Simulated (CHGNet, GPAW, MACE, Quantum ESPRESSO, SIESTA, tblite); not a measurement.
# Which run comes nearest? LaC2 with scattered vacancies (105 atoms)

The cell holds 105 atoms: 35 La and 70 C. Cell: a = 11.802 Å, b = 11.802 Å, c = 13.144 Å, α = 90.0°, β = 90.0°, γ = 90.0°. It derives from LaC2 (I4/mmm (measured, COD)), repeated 3×3×2. I4/mmm (COD entry) LaC2 (cell 3.934, 3.934, 6.572, 90, 90, 90), 3 x 3 x 2 conventional cells, 1 La, 2 C removed at random; not relaxed, displaced by a Gaussian of 0.02 Å. Then every atom was moved at random, 0.02 Å r.m.s. a Cartesian component.

Geometry: as built.

The reference, a calculation:

* method: Kohn-Sham DFT, PBE, SSSP efficiency 1.3.0 pseudopotentials, plane waves (Quantum ESPRESSO 7.5); sssp-pbe-1.3.0-efficiency, cutoffs 60/480 Ry, Γ point
* r.m.s. force component: 1.267 eV/Å
* longest force: 7.428 eV/Å
* pressure: 1.658 GPa
* time: 16 min on 4 MPI ranks of Arm Neoverse V2, shared host
* CPU time: 64 min

Runs, in no order:
A. SIESTA PBE, TZP, shift 0.01 Ry, mesh 300 Ry: Kohn-Sham DFT, PBE, PseudoDojo 0.4.1 norm-conserving pseudopotentials (converted to PSML), numerical atomic orbitals (TZP), diagonalisation
B. tblite GFN1-xTB: GFN1-xTB tight binding, diagonalisation
C. MACE MP-0b3 medium potential: machine-learned interatomic potential MACE MP-0b3 medium, trained on PBE(+U) plane-wave data
D. QE PBE, sssp-1.3.0-efficiency, 35/280 Ry: Kohn-Sham DFT, PBE, SSSP efficiency 1.3.0 pseudopotentials, plane waves

**Question.** Rank the runs by how far their forces lie from the reference's, least first.

D, C, A, B.

```
                                           run  Δ force, r.m.s. (meV/Å)  share of r.m.s. force (%)  CPU time
   D. QE PBE, sssp-1.3.0-efficiency, 35/280 Ry                     19.1                       1.50    29 min
               C. MACE MP-0b3 medium potential                      234                       18.5         –
A. SIESTA PBE, TZP, shift 0.01 Ry, mesh 300 Ry                      708                       55.8         –
                            B. tblite GFN1-xTB                     1475                        116         –
```

Periodic xTB results under one method name differ between programs and library versions. The electron count is odd in these runs, and they have no spin polarisation, so the unpaired electron is spread evenly over both spins. Machine-learned potentials mimic data converged in k, so the reference's own k-point error enters their differences. The runs have no spin polarisation, so any moments at edges, vacancies or dangling bonds can't form. The electronic-structure runs sample only Γ, in a cell whose shortest periodic width is 12 Å, which is coarse for a cell with partly filled levels.

[Logs are printed without paths, hosts, clocks, repeated set-up lines and the standing remarks that a program may print on its own settings, such as how far it seeks lower states.]

[Hosts, paths, dates, database ids (printed as entryN), source tags and the programs' standing remarks are cut or masked in the printed files.]
